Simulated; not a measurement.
**The substitutional impurity Co_Li in LiF (Fm-3m) at charge +2**

One charge state (+2) of a substitutional impurity in LiF (Fm-3m), run in a cell of 54 host atoms with 1 Li taken out and 1 Co put in.

Main program and level: unnamed code; plane-wave PAW DFT, PBEsol; relaxation and single points of a defect supercell at fixed charge in a uniform background.

### Step 1. Set-up

The cell holds 54 atoms: 26 Li, 27 F and 1 Co. Cell: a = 8.499 Å, b = 8.499 Å, c = 8.499 Å, α = 60.0°, β = 60.0°, γ = 60.0°. It derives from LiF (space group Fm-3m). Nearest the centre at fractional (0.667, 0.667, 0.333): Co51 at 0.00 Å, F28 at 2.00 Å, F34 at 2.00 Å, F32 at 2.00 Å, F44 at 2.00 Å, F46 at 2.00 Å, F50 at 2.00 Å, Li13 at 2.83 Å. The cell carries charge +2.

The host's dielectric constants go in as inputs: 2.09 for the electrons alone, 9.46 with the ions, from a response run on this crystal (DFPT, PBEsol) at that run's own cell.

The cell's shortest repeat is 8.5 Å.

Spin is on, and the cell's moment is fixed at 2 μB.

### Step 2. Relaxing the atoms, PBEsol

Random displacements of about 0.05 Å break the site symmetry at the start, so that the relaxation can reach a distorted minimum if there is one. Forces are taken at one point at (¼, ¼, ¼). The cell holds 2 electrons fewer than the neutral one, with a uniform background that keeps it neutral on the whole. The moment is locked at 2 μB to get this spin state; other moments, where tried, are runs of their own.

qp2_M2.relax/input.yaml reads:

```yaml
crystal:
  lattice:
    - [0.0, 6.00988155, 6.00988155]
    - [6.00988155, 0.0, 6.00988155]
    - [6.00988155, 6.00988155, 0.0]
  atoms:
    - { symbol: Li, position: [0.0, 0.0, 0.0] }
    - { symbol: F, position: [0.16666667, 0.16666667, 0.16666667] }
    - { symbol: Li, position: [0.0, 0.0, 0.33333333] }
    - { symbol: F, position: [0.16666667, 0.16666667, 0.5] }
    - { symbol: Li, position: [0.0, 0.0, 0.66666667] }
    - { symbol: F, position: [0.16666667, 0.16666667, 0.83333333] }
    - { symbol: Li, position: [0.0, 0.33333333, 0.0] }
    - { symbol: F, position: [0.16666667, 0.5, 0.16666667] }
    - { symbol: Li, position: [0.0, 0.33333333, 0.33333333] }
    - { symbol: F, position: [0.16666667, 0.5, 0.5] }
    - { symbol: Li, position: [0.0, 0.33333333, 0.66666667] }
    - { symbol: F, position: [0.16666667, 0.5, 0.83333333] }
    - { symbol: Li, position: [0.0, 0.66666667, 0.0] }
    - { symbol: F, position: [0.16666667, 0.83333333, 0.16666667] }
    - { symbol: Li, position: [0.0, 0.66666667, 0.33333333] }
    - { symbol: F, position: [0.16666667, 0.83333333, 0.5] }
    - { symbol: Li, position: [0.0, 0.66666667, 0.66666667] }
    - { symbol: F, position: [0.16666667, 0.83333333, 0.83333333] }
    - { symbol: Li, position: [0.33333333, 0.0, 0.0] }
    - { symbol: F, position: [0.5, 0.16666667, 0.16666667] }
    - { symbol: Li, position: [0.33333333, 0.0, 0.33333333] }
    - { symbol: F, position: [0.5, 0.16666667, 0.5] }
    - { symbol: Li, position: [0.33333333, 0.0, 0.66666667] }
    - { symbol: F, position: [0.5, 0.16666667, 0.83333333] }
    - { symbol: Li, position: [0.33333333, 0.33333333, 0.0] }
    - { symbol: F, position: [0.5, 0.5, 0.16666667] }
    - { symbol: Li, position: [0.33333333, 0.33333333, 0.33333333] }
    - { symbol: F, position: [0.5, 0.5, 0.5] }
    - { symbol: Li, position: [0.33333333, 0.33333333, 0.66666667] }
    - { symbol: F, position: [0.5, 0.5, 0.83333333] }
    - { symbol: Li, position: [0.33333333, 0.66666667, 0.0] }
    - { symbol: F, position: [0.5, 0.83333333, 0.16666667] }
    - { symbol: Li, position: [0.33333333, 0.66666667, 0.33333333] }
    - { symbol: F, position: [0.5, 0.83333333, 0.5] }
    - { symbol: Li, position: [0.33333333, 0.66666667, 0.66666667] }
    - { symbol: F, position: [0.5, 0.83333333, 0.83333333] }
    - { symbol: Li, position: [0.66666667, 0.0, 0.0] }
    - { symbol: F, position: [0.83333333, 0.16666667, 0.16666667] }
    - { symbol: Li, position: [0.66666667, 0.0, 0.33333333] }
    - { symbol: F, position: [0.83333333, 0.16666667, 0.5] }
    - { symbol: Li, position: [0.66666667, 0.0, 0.66666667] }
    - { symbol: F, position: [0.83333333, 0.16666667, 0.83333333] }
    - { symbol: Li, position: [0.66666667, 0.33333333, 0.0] }
    - { symbol: F, position: [0.83333333, 0.5, 0.16666667] }
    - { symbol: Li, position: [0.66666667, 0.33333333, 0.33333333] }
    - { symbol: F, position: [0.83333333, 0.5, 0.5] }
    - { symbol: Li, position: [0.66666667, 0.33333333, 0.66666667] }
    - { symbol: F, position: [0.83333333, 0.5, 0.83333333] }
    - { symbol: Li, position: [0.66666667, 0.66666667, 0.0] }
    - { symbol: F, position: [0.83333333, 0.83333333, 0.16666667] }
    - { symbol: Co, position: [0.66666667, 0.66666667, 0.33333333], spin: 2.0 }
    - { symbol: F, position: [0.83333333, 0.83333333, 0.5] }
    - { symbol: Li, position: [0.66666667, 0.66666667, 0.66666667] }
    - { symbol: F, position: [0.83333333, 0.83333333, 0.83333333] }
  host:
    repeats: [3, 3, 3]
    atoms:
      - { symbol: Li, position: [0.0, 0.0, 0.0] }
      - { symbol: F, position: [0.5, 0.5, 0.5] }
total_charge: 2
basis:
  ecutwfc: 420
  xc_grid: 2
hamiltonian:
  xc: pbesol
  pseudopotentials: { kind: paw, paw: { folder: soft_1 }, xc_functional: pbe }
kpoints:
  mp_grid: { grid: [1, 1, 1], shift: [0.25, 0.25, 0.25] }
magnetization:
  spin_polarized: true
  initial_magnetization: 2
  spin_locking: { lock_magnetization: hard }
scf:
  occupations: { method: fixed }
  max_iter: 80
output:
  forces: true
  charged_corrections:
    epsilon: 2.09
    static_epsilon: 9.46
    defect_position: [0.666667, 0.666667, 0.333333]
relax:
  f_tol: 0.02
  max_steps: 80
  random_displacement: { amplitude: 0.05, seed: 2321 }
checkpoint:
  write: "../qp2_M2.relax.run"
  compress: false
  write_wavefunctions: true
  write_every: 100000
```

The run is started by

```sh
> dft run input.yaml --threads 4 --pin off --max-ram 7536MiB --backend cpu --events-out ev --progress --plain --runs-dir out
```

Numbers of over 12 decimals in the logs are rounded to 6 here.

Output:

```text
[... repeated set-up lines and file paths are left out, and long positions are rounded to six places ...]
Engine: dft, aarch64-unknown-linux-gnu
Pseudopotentials: kind: paw
Pseudopotential: Li, paw, valence charge 3, recommended cutoff 420 eV (normal), soft_1/Li.paw
Pseudopotential: F, paw, valence charge 7, recommended cutoff 420 eV (normal), soft_1/F.paw
Pseudopotential: Co, paw, valence charge 17, recommended cutoff 420 eV (normal), soft_1/Co.paw
Functional definition: PBEsol
  exchange = pbesol_x
  correlation = pbesol_c
Crystal: 54 atoms, lattice volume = 434.138 Å³
Basis set: ecut = 420 eV, 8441 PW (Γ), exchange–correlation on 120×120×120 points (8 copies of the dense FFT grid, shifted against one another)
Bands: 196, of which v1, the nominal top of the filled ones, is band 141 counted from 1 (140 counted from 0)
Symmetry: 1 space group operations
k-points: 1
Non-local potential: Li, projectors of the file, l = 0: 3, l = 1: 2, l = 2: 1
Non-local potential: F, projectors of the file, l = 0: 2, l = 1: 2, l = 2: 1
Non-local potential: Co, projectors of the file, l = 0: 3, l = 1: 2, l = 2: 3, l = 3: 1
PAW form: soft (Blöchl's): semilocal exchange-correlation on the pseudo side does not see the compensation charge
PAW frozen core: F, regenerated for the run's functional, and the local potential with it (the file was generated under x = pbe(κ = 0.804, μ = 0.219515), c = pbe(β = 0.066725))
PAW frozen core: Co, regenerated for the run's functional, and the local potential with it (the file was generated under x = pbe(κ = 0.804, μ = 0.219515), c = pbe(β = 0.066725))
PAW one-centre angular grid: Li, 110 points (default); XC on 64 Gauss nodes
PAW one-centre angular grid: F, 110 points (default); XC on 64 Gauss nodes
PAW one-centre angular grid: Co, 590 points (default); XC on 64 Gauss nodes
Initial density: superposition of atomic densities (chi_scale 0.1, normalization cell, long waves kept (reshape's long-wave potential 0.76 eV rms))
Starting moments: Σ|m| = 2 μB on 1 of 54 sites
Initial wavefunctions: pseudopotential atomic-orbital guess
Functional: x = pbesol(κ = 0.804, μ = 0.123457), c = pbesol(β = 0.046)
SCF iter   1: F=—  HF=-32131.201290 eV  |F-HF|=—  |Δ(HF+E_count)|=         —  Δρ=1.78e-1 (↑9.29e-2 ↓1.78e-1)  dr2=3.08e2  dr2_m=8.33e0  M=2.000 μB ∫|m|=2.121 μB  β_m=0.30  ethr=3.10e-3  ⟨swp⟩=4.0  Hψ=1266  notcnv=0  defer=104
preconditioner: auto → Resta (q_TF=auto, 2.539 Å⁻¹)  ε∞=2.8  [insulator: Δε(μ)=0.041 eV  Ē_g=19.882 eV  n_scr=112 (ndim 8)  ℏωp=26.6 eV  f_vac=0.000  ε∞_Penn≈2.8]
spin=Collinear: Resta preconditioning applied to the charge; magnetization (m = ρ↑ − ρ↓) channel mixes plain (no charge-response kernel on spin).
SCF iter   2: F=—  HF=-32072.240404 eV  |F-HF|=—  |Δ(HF+E_count)|=    5.90e1  Δρ=5.37e-2 (↑3.74e-2 ↓5.37e-2)  dr2=1.96e1  dr2_m=8.30e-1  M=2.000 μB ∫|m|=2.128 μB  β_m=0.27  ethr=3.10e-3  ⟨swp⟩=4.0  Hψ=995  notcnv=0  defer=104
SCF iter   3: F=—  HF=-32069.129156 eV  |F-HF|=—  |Δ(HF+E_count)|=    3.11e0  Δρ=4.56e-2 (↑2.76e-2 ↓4.56e-2)  dr2=1.78e1  dr2_m=1.07e0  M=2.000 μB ∫|m|=2.220 μB  β_m=0.55  ethr=3.10e-3  ⟨swp⟩=3.0  Hψ=698  notcnv=0  defer=105
SCF iter   4: F=—  HF=-32070.815719 eV  |F-HF|=—  |Δ(HF+E_count)|=    1.69e0  Δρ=4.83e-2 (↑2.98e-2 ↓4.83e-2)  dr2=1.63e1  dr2_m=1.21e0  M=2.000 μB ∫|m|=2.133 μB  β_m=0.47  ethr=3.10e-3  ⟨swp⟩=3.0  Hψ=631  notcnv=0  defer=106
SCF iter   5: F=—  HF=-32070.224375 eV  |F-HF|=—  |Δ(HF+E_count)|=   5.91e-1  Δρ=4.15e-2 (↑2.14e-2 ↓4.15e-2)  dr2=1.12e1  dr2_m=1.19e0  M=2.000 μB ∫|m|=2.165 μB  β_m=0.61  ethr=3.10e-3  ⟨swp⟩=2.0  Hψ=583  notcnv=0  defer=105
SCF iter   6: F=—  HF=-32070.157340 eV  |F-HF|=—  |Δ(HF+E_count)|=   6.70e-2  Δρ=3.58e-2 (↑2.17e-2 ↓3.58e-2)  dr2=8.54e0  dr2_m=1.08e0  M=2.000 μB ∫|m|=2.170 μB  β_m=0.48  ethr=3.10e-3  ⟨swp⟩=2.0  Hψ=417  notcnv=0  defer=103
SCF iter   7: F=—  HF=-32069.275253 eV  |F-HF|=—  |Δ(HF+E_count)|=   8.82e-1  Δρ=2.43e-2 (↑7.91e-3 ↓2.43e-2)  dr2=3.11e0  dr2_m=6.18e-1  M=2.000 μB ∫|m|=2.259 μB  β_m=0.69  ethr=3.03e-3  ⟨swp⟩=2.0  Hψ=359  notcnv=0  defer=104
SCF iter   8: F=—  HF=-32069.073156 eV  |F-HF|=—  |Δ(HF+E_count)|=   2.02e-1  Δρ=3.90e-2 (↑3.90e-2 ↓9.63e-3)  dr2=5.05e0  dr2_m=1.94e0  M=2.000 μB ∫|m|=3.910 μB  β_m=0.28  ethr=1.10e-3  ⟨swp⟩=2.0  Hψ=472  notcnv=0  defer=106
SCF iter   9: F=—  HF=-32069.242106 eV  |F-HF|=—  |Δ(HF+E_count)|=   1.69e-1  Δρ=1.35e-2 (↑1.35e-2 ↓1.09e-2)  dr2=1.90e0  dr2_m=8.04e-2  M=2.000 μB ∫|m|=2.292 μB  β_m=0.44  ethr=1.10e-3  ⟨swp⟩=2.0  Hψ=415  notcnv=0  defer=105
SCF iter  10: F=—  HF=-32069.033491 eV  |F-HF|=—  |Δ(HF+E_count)|=   2.09e-1  Δρ=9.55e-3 (↑9.55e-3 ↓4.71e-3)  dr2=5.79e-1  dr2_m=5.98e-2  M=2.000 μB ∫|m|=2.367 μB  β_m=0.47  ethr=6.75e-4  ⟨swp⟩=2.0  Hψ=299  notcnv=0  defer=105
SCF iter  11: F=—  HF=-32069.157988 eV  |F-HF|=—  |Δ(HF+E_count)|=   1.24e-1  Δρ=3.37e-2 (↑3.37e-2 ↓2.50e-3)  dr2=4.92e0  dr2_m=1.12e0  M=2.000 μB ∫|m|=3.954 μB  β_m=0.73  ethr=2.05e-4  ⟨swp⟩=2.0  Hψ=413  notcnv=0  defer=105  recentre
SCF iter  12: F=—  HF=-32069.158892 eV  |F-HF|=—  |Δ(HF+E_count)|=   9.03e-4  Δρ=3.28e-2 (↑3.28e-2 ↓2.66e-3)  dr2=4.81e0  dr2_m=1.04e0  M=2.000 μB ∫|m|=3.961 μB  β_m=0.87  ethr=2.05e-4  ⟨swp⟩=2.0  Hψ=295  notcnv=0  defer=104
SCF iter  13: F=—  HF=-32069.167886 eV  |F-HF|=—  |Δ(HF+E_count)|=   8.99e-3  Δρ=3.18e-2 (↑3.18e-2 ↓3.32e-3)  dr2=4.92e0  dr2_m=8.89e-1  M=2.000 μB ∫|m|=3.967 μB  β_m=0.28  ethr=2.05e-4  ⟨swp⟩=2.0  Hψ=359  notcnv=0  defer=106
SCF iter  14: F=—  HF=-32068.993131 eV  |F-HF|=—  |Δ(HF+E_count)|=   1.75e-1  Δρ=8.09e-3 (↑8.09e-3 ↓1.59e-3)  dr2=2.99e-1  dr2_m=6.48e-2  M=2.000 μB ∫|m|=2.460 μB  β_m=0.43  ethr=2.05e-4  ⟨swp⟩=2.5  Hψ=437  notcnv=0  defer=106
SCF iter  15: F=—  HF=-32068.997581 eV  |F-HF|=—  |Δ(HF+E_count)|=   4.45e-3  Δρ=1.00e-2 (↑1.00e-2 ↓8.43e-4)  dr2=5.09e-1  dr2_m=9.70e-2  M=2.000 μB ∫|m|=2.428 μB  β_m=0.41  ethr=1.06e-4  ⟨swp⟩=2.0  Hψ=412  notcnv=0  defer=106
SCF iter  16: F=—  HF=-32068.985235 eV  |F-HF|=—  |Δ(HF+E_count)|=   1.23e-2  Δρ=8.74e-3 (↑8.74e-3 ↓5.13e-4)  dr2=3.66e-1  dr2_m=7.74e-2  M=2.000 μB ∫|m|=2.454 μB  β_m=0.47  ethr=1.06e-4  ⟨swp⟩=2.0  Hψ=295  notcnv=0  defer=102
SCF iter  17: F=—  HF=-32068.970746 eV  |F-HF|=—  |Δ(HF+E_count)|=   1.45e-2  Δρ=1.17e-2 (↑1.17e-2 ↓4.10e-4)  dr2=6.58e-1  dr2_m=1.33e-1  M=2.000 μB ∫|m|=3.179 μB  β_m=0.60  ethr=1.06e-4  ⟨swp⟩=2.0  Hψ=295  notcnv=0  defer=106
SCF iter  18: F=—  HF=-32068.971907 eV  |F-HF|=—  |Δ(HF+E_count)|=   1.16e-3  Δρ=5.96e-3 (↑5.96e-3 ↓6.36e-4)  dr2=1.70e-1  dr2_m=3.58e-2  M=2.000 μB ∫|m|=2.510 μB  β_m=0.51  ethr=1.06e-4  ⟨swp⟩=2.0  Hψ=355  notcnv=0  defer=104
[...]
SCF iter   2: F=—  HF=-32071.069144 eV  |F-HF|=—  |Δ(HF+E_count)|=   4.90e-3  Δρ=2.02e-3 (↑2.02e-3 ↓1.84e-3)  dr2=1.70e-2  dr2_m=3.46e-3  M=2.000 μB ∫|m|=2.184 μB  β_m=0.46  ethr=1.72e-5  ⟨swp⟩=2.0  Hψ=412  notcnv=0  defer=106
SCF iter   3: F=—  HF=-32071.068668 eV  |F-HF|=—  |Δ(HF+E_count)|=   4.76e-4  Δρ=6.53e-4 (↑6.53e-4 ↓5.81e-4)  dr2=2.84e-3  dr2_m=3.73e-4  M=2.000 μB ∫|m|=2.184 μB  β_m=0.50  ethr=6.04e-6  ⟨swp⟩=3.0  Hψ=582  notcnv=0  defer=106
SCF iter   4: F=—  HF=-32071.068808 eV  |F-HF|=—  |Δ(HF+E_count)|=   1.41e-4  Δρ=2.65e-4 (↑1.94e-4 ↓2.65e-4)  dr2=6.58e-4  dr2_m=1.65e-5  M=2.000 μB ∫|m|=2.184 μB  β_m=0.48  ethr=1.01e-6  ⟨swp⟩=2.0  Hψ=579  notcnv=0  defer=106
SCF iter   5: F=—  HF=-32071.068773 eV  |F-HF|=—  |Δ(HF+E_count)|=   3.51e-5  Δρ=1.26e-4 (↑1.09e-4 ↓1.26e-4)  dr2=1.63e-4  dr2_m=4.13e-6  M=2.000 μB ∫|m|=2.184 μB  β_m=0.51  ethr=2.33e-7  ⟨swp⟩=2.0  Hψ=578  notcnv=0  defer=100
SCF iter   6: F=—  HF=-32071.068751 eV  |F-HF|=—  |Δ(HF+E_count)|=   2.18e-5  Δρ=4.51e-5 (↑3.56e-5 ↓4.51e-5)  dr2=1.76e-5  dr2_m=1.11e-6  M=2.000 μB ∫|m|=2.184 μB  β_m=0.58  ethr=5.79e-8  ⟨swp⟩=2.0  Hψ=576  notcnv=0  defer=100
SCF iter   7: F=—  HF=-32071.069358 eV  |F-HF|=—  |Δ(HF+E_count)|=   6.07e-4  Δρ=1.57e-5 (↑1.57e-5 ↓1.41e-5)  dr2=1.52e-6  dr2_m=2.54e-7  M=2.000 μB ∫|m|=2.184 μB  β_m=0.65  ethr=6.24e-9  ⟨swp⟩=2.0  Hψ=539  notcnv=0  defer=99
SCF iter   8: F=—  HF=-32071.069359 eV  |F-HF|=—  |Δ(HF+E_count)|=   1.03e-6  Δρ=1.29e-5 (↑6.36e-6 ↓1.29e-5)  dr2=4.51e-7  dr2_m=1.57e-7  M=2.000 μB ∫|m|=2.184 μB  β_m=0.75  ethr=5.41e-10  ⟨swp⟩=2.0  Hψ=574  notcnv=0  defer=99
SCF iter   9: F=—  HF=-32071.069359 eV  |F-HF|=—  |Δ(HF+E_count)|=   2.76e-7  Δρ=8.14e-6 (↑2.27e-6 ↓8.14e-6)  dr2=1.04e-7  dr2_m=6.12e-8  M=2.000 μB ∫|m|=2.184 μB  β_m=0.88  ethr=1.60e-10  ⟨swp⟩=2.0  Hψ=575  notcnv=0  defer=99
SCF iter  10: F=—  HF=-32071.069359 eV  |F-HF|=—  |Δ(HF+E_count)|=   1.38e-7  Δρ=5.31e-6 (↑4.43e-6 ↓5.31e-6)  dr2=1.84e-7  dr2_m=1.67e-8  M=2.000 μB ∫|m|=2.184 μB  β_m=0.90  ethr=3.55e-11  ⟨swp⟩=4.0  Hψ=966  notcnv=0
iter 11 did not close the SCF: its close was put off for a magnetic moment that had not settled (scf_convergence_deferred on its scf_iter line)
SCF iter  11: F=-32071.069359 eV  HF=-32071.069359 eV  |F-HF|=4.55e-8  |Δ(HF+E_count)|=   2.75e-8  Δρ=5.32e-6 (↑2.47e-6 ↓5.32e-6)  dr2=7.86e-8  dr2_m=2.25e-8  M=2.000 μB ∫|m|=2.184 μB  β_m=0.88  ethr=3.55e-11  ⟨swp⟩=2.0  Hψ=1199  notcnv=0
SCF iter  12: F=-32071.069359 eV  HF=-32071.069359 eV  |F-HF|=5.82e-9  |Δ(HF+E_count)|=   2.99e-8  Δρ=1.10e-6 (↑1.10e-6 ↓1.04e-6)  dr2=9.47e-9  dr2_m=1.03e-9  M=2.000 μB ∫|m|=2.184 μB  ethr=2.79e-11  ⟨swp⟩=1.5  Hψ=1115  notcnv=0
SCF 7 converged in 12 iterations: F = -32071.069359 eV  dr2 = 9.47e-9
relax step   7: F+E_penalty+E_count = -32071.06935927 eV  Δ(F+E_penalty+E_count) = -4.998e-3 eV  max|allowed force component| = 1.801e-2 eV/Å  Δτ_max = 0.0142 Å  (12 SCF iters, accepted)
NSCF: frozen V_eff on 1 k-points
the search or the solves at the SCF's close seem to have found levels that the self-consistency loop had missed (the run counts 1). By its estimate they hold under 1e-12 electrons; where the run keeps them, the occupations were computed again with them
SCF converged after 12 iterations
Stability checked in part: among states of this total moment the steps that led to this state did not find it unstable. No probe was made; neither looks for a lower state of another moment (fixed_total_moment; see scf.lower_state_search)
Magnetization: 2.0000 μB (142.0000 up, 140.0000 down)
Absolute magnetization: 2.1810 μB (∫|ρ↑−ρ↓|, with the PAW one-centre terms)
Spin contamination: 0.0135 ħ² per cell (⟨S²⟩ above its minimum at these occupations)
Per-site moments (μB) at R_I (Å): [(0.000417414, 0.799207), (-0.000716186, 0.794835), (1.840080657220278e-7, 0.828340), [... 51 left out ...]
Free energy (F): -32071.069359 eV
Harris-Foulkes:  -32071.069359 eV  (|F-HF|=5.82e-9)
Internal energy: -32071.069359 eV  (E = F + TS)
E sigma→0 (E₀):  -32071.069359 eV
Fermi energy:    2.890721 (↑ 2.870929, ↓ 2.890721) eV
--- Per-component energies (eV) ---
  E_band       = -3489.611653
  E_kinetic    = 6070.045311
  E_local      = -22255.794537  (includes V_loc(G=0)·N_el)
  E_nonlocal   = 2289.143705
  E_hartree    = 8209.045868
  E_xc         = -2381.571169
  E_vxc        = -3076.245643  (∫ρ·V_xc dr)
  E_paw        = -7471.999138  (= ΣΔE_a)
  E_vpaw       = -2934.877600  (= ΣTr[D̂ρ^β])
  E_aug_tail   = 0.025627  (compensation charges beyond the density's cutoff)
  E_ewald      = -16531.299398
  E_core_change = 1.334371  (= ΣΔE_core)
  E_smearing   = -0.000000  (= −TS)
  E_closure    = 0.000000  (closes the sum)
  E_deformation_potential = 32.237525  (in the stress; not in F)
  Σ components = -32071.069359   (vs F -32071.069359, Δ=0.00e0)
--- Forces (eV/Å), atoms counted from 1 ---
  atom   1  Li     0.00125492    -0.00080505     0.00001619
  atom   2  F     -0.00674836    -0.01045743     0.00041895
  [... 25 atoms left out ...]
  atom  28  F      0.00100499     0.00339068    -0.01032363
  [... 3 atoms left out ...]
  atom  32  F      0.00403177    -0.01801130     0.00193974
  [... 1 atom left out ...]
  atom  34  F      0.00438371     0.00025832     0.00463158
  atom  35  Li    -0.00312156     0.00029174    -0.00086199
  [... 8 atoms left out ...]
  atom  44  F     -0.00645268    -0.00132619     0.00470929
  [... 1 atom left out ...]
  atom  46  F      0.00002779     0.01683065    -0.00124911
  atom  47  Li    -0.00145845    -0.00190422     0.00282260
  [... 2 atoms left out ...]
  atom  50  F     -0.00525454    -0.00076251     0.00918101
  atom  51  Co     0.01046245     0.00136851    -0.01208177
  [... 1 atom left out ...]
  atom  53  Li    -0.00189017    -0.00233486    -0.00624365
  [... 1 atom left out ...]
  max |Σ_I F_I| component: 9.88e-6 eV/Å
--- Charged-cell corrections in eV (Makov–Payne, q = +2.000 e, ε = 9.460) ---
  F (periodic)     = -32071.069359  (uncorrected; the corrections below are reported, never added to it)
  E_corr1          = +1.161237  (monopole, q²α_M/2εL)
  F Makov-Payne    = -32069.908122  (F + E_corr1; no measured alignment; for a localised charge, not one spread in a band: unchecked)
  no potential alignment in this run, which stands beside a crystal: run the host's input off dft write-host-input, and read the two finished runs by dft place-levels (neither reads a slab, a wire or a sheet, whose cell leaves a vacuum)
--- Band table (eV) ---
  k-point 0 ↑: bands = ["-93.4170", "-57.1626", "-57.1557", "-56.0644", [... 188 left out ...] "18.6436", "18.8639", "18.9135", "18.9161"]
  k-point 0 ↓: bands = ["-91.3187", "-55.2136", "-54.5302", "-54.5146", [... 188 left out ...] "18.6654", "18.8804", "18.9246", "18.9281"]
--- Relaxed structure (7 steps of the walk, 6 accepted, 0 SCFs on fresh bases) ---
  F+E_penalty+E_count = -32071.06935927 eV   max|allowed force component| = 1.801e-2 eV/Å
  atoms:
    - { symbol: Li, position: [0.005589, 0.005903, -0.005690] }
    - { symbol: F, position: [0.168327, 0.165662, 0.165245] }
    [... 25 atoms left out ...]
    - { symbol: F, position: [0.507920, 0.508306, 0.491983] }
    [... 3 atoms left out ...]
    - { symbol: F, position: [0.514695, 0.819845, 0.180777] }
    [... 1 atom left out ...]
    - { symbol: F, position: [0.507170, 0.826494, 0.491999] }
    - { symbol: Li, position: [0.319029, 0.667499, 0.680576] }
    [... 8 atoms left out ...]
    - { symbol: F, position: [0.826005, 0.507795, 0.174101] }
    [... 1 atom left out ...]
    - { symbol: F, position: [0.818754, 0.514701, 0.484984] }
    - { symbol: Li, position: [0.664794, 0.320085, 0.680230] }
    [... 2 atoms left out ...]
    - { symbol: F, position: [0.825315, 0.826559, 0.173960] }
    - { symbol: Co, position: [0.666800, 0.667323, 0.332794] }
    [... 1 atom left out ...]
    - { symbol: Li, position: [0.664915, 0.669407, 0.680090] }
    [... 1 atom left out ...]
```

Elapsed: 93 s, on 4 threads of Arm Neoverse V1, shared host; peak memory 1.3 GiB; 5.9 min of CPU time.

[end of part 1 of 2]

[Logs are printed without paths, hosts, clocks, repeated set-up lines and the standing remarks that a program may print on its own settings, such as how far it seeks lower states.]

[Hosts, paths, dates, database ids (printed as entryN), source tags and the programs' standing remarks are cut or masked in the printed files.]

[A defect's name tells the site on which it was built; relaxed atoms can leave that site.]

[For some hosts the program warned that the k-mesh of the response run may be too coarse for force constants and the static dielectric constant; such warnings are not shown here.]
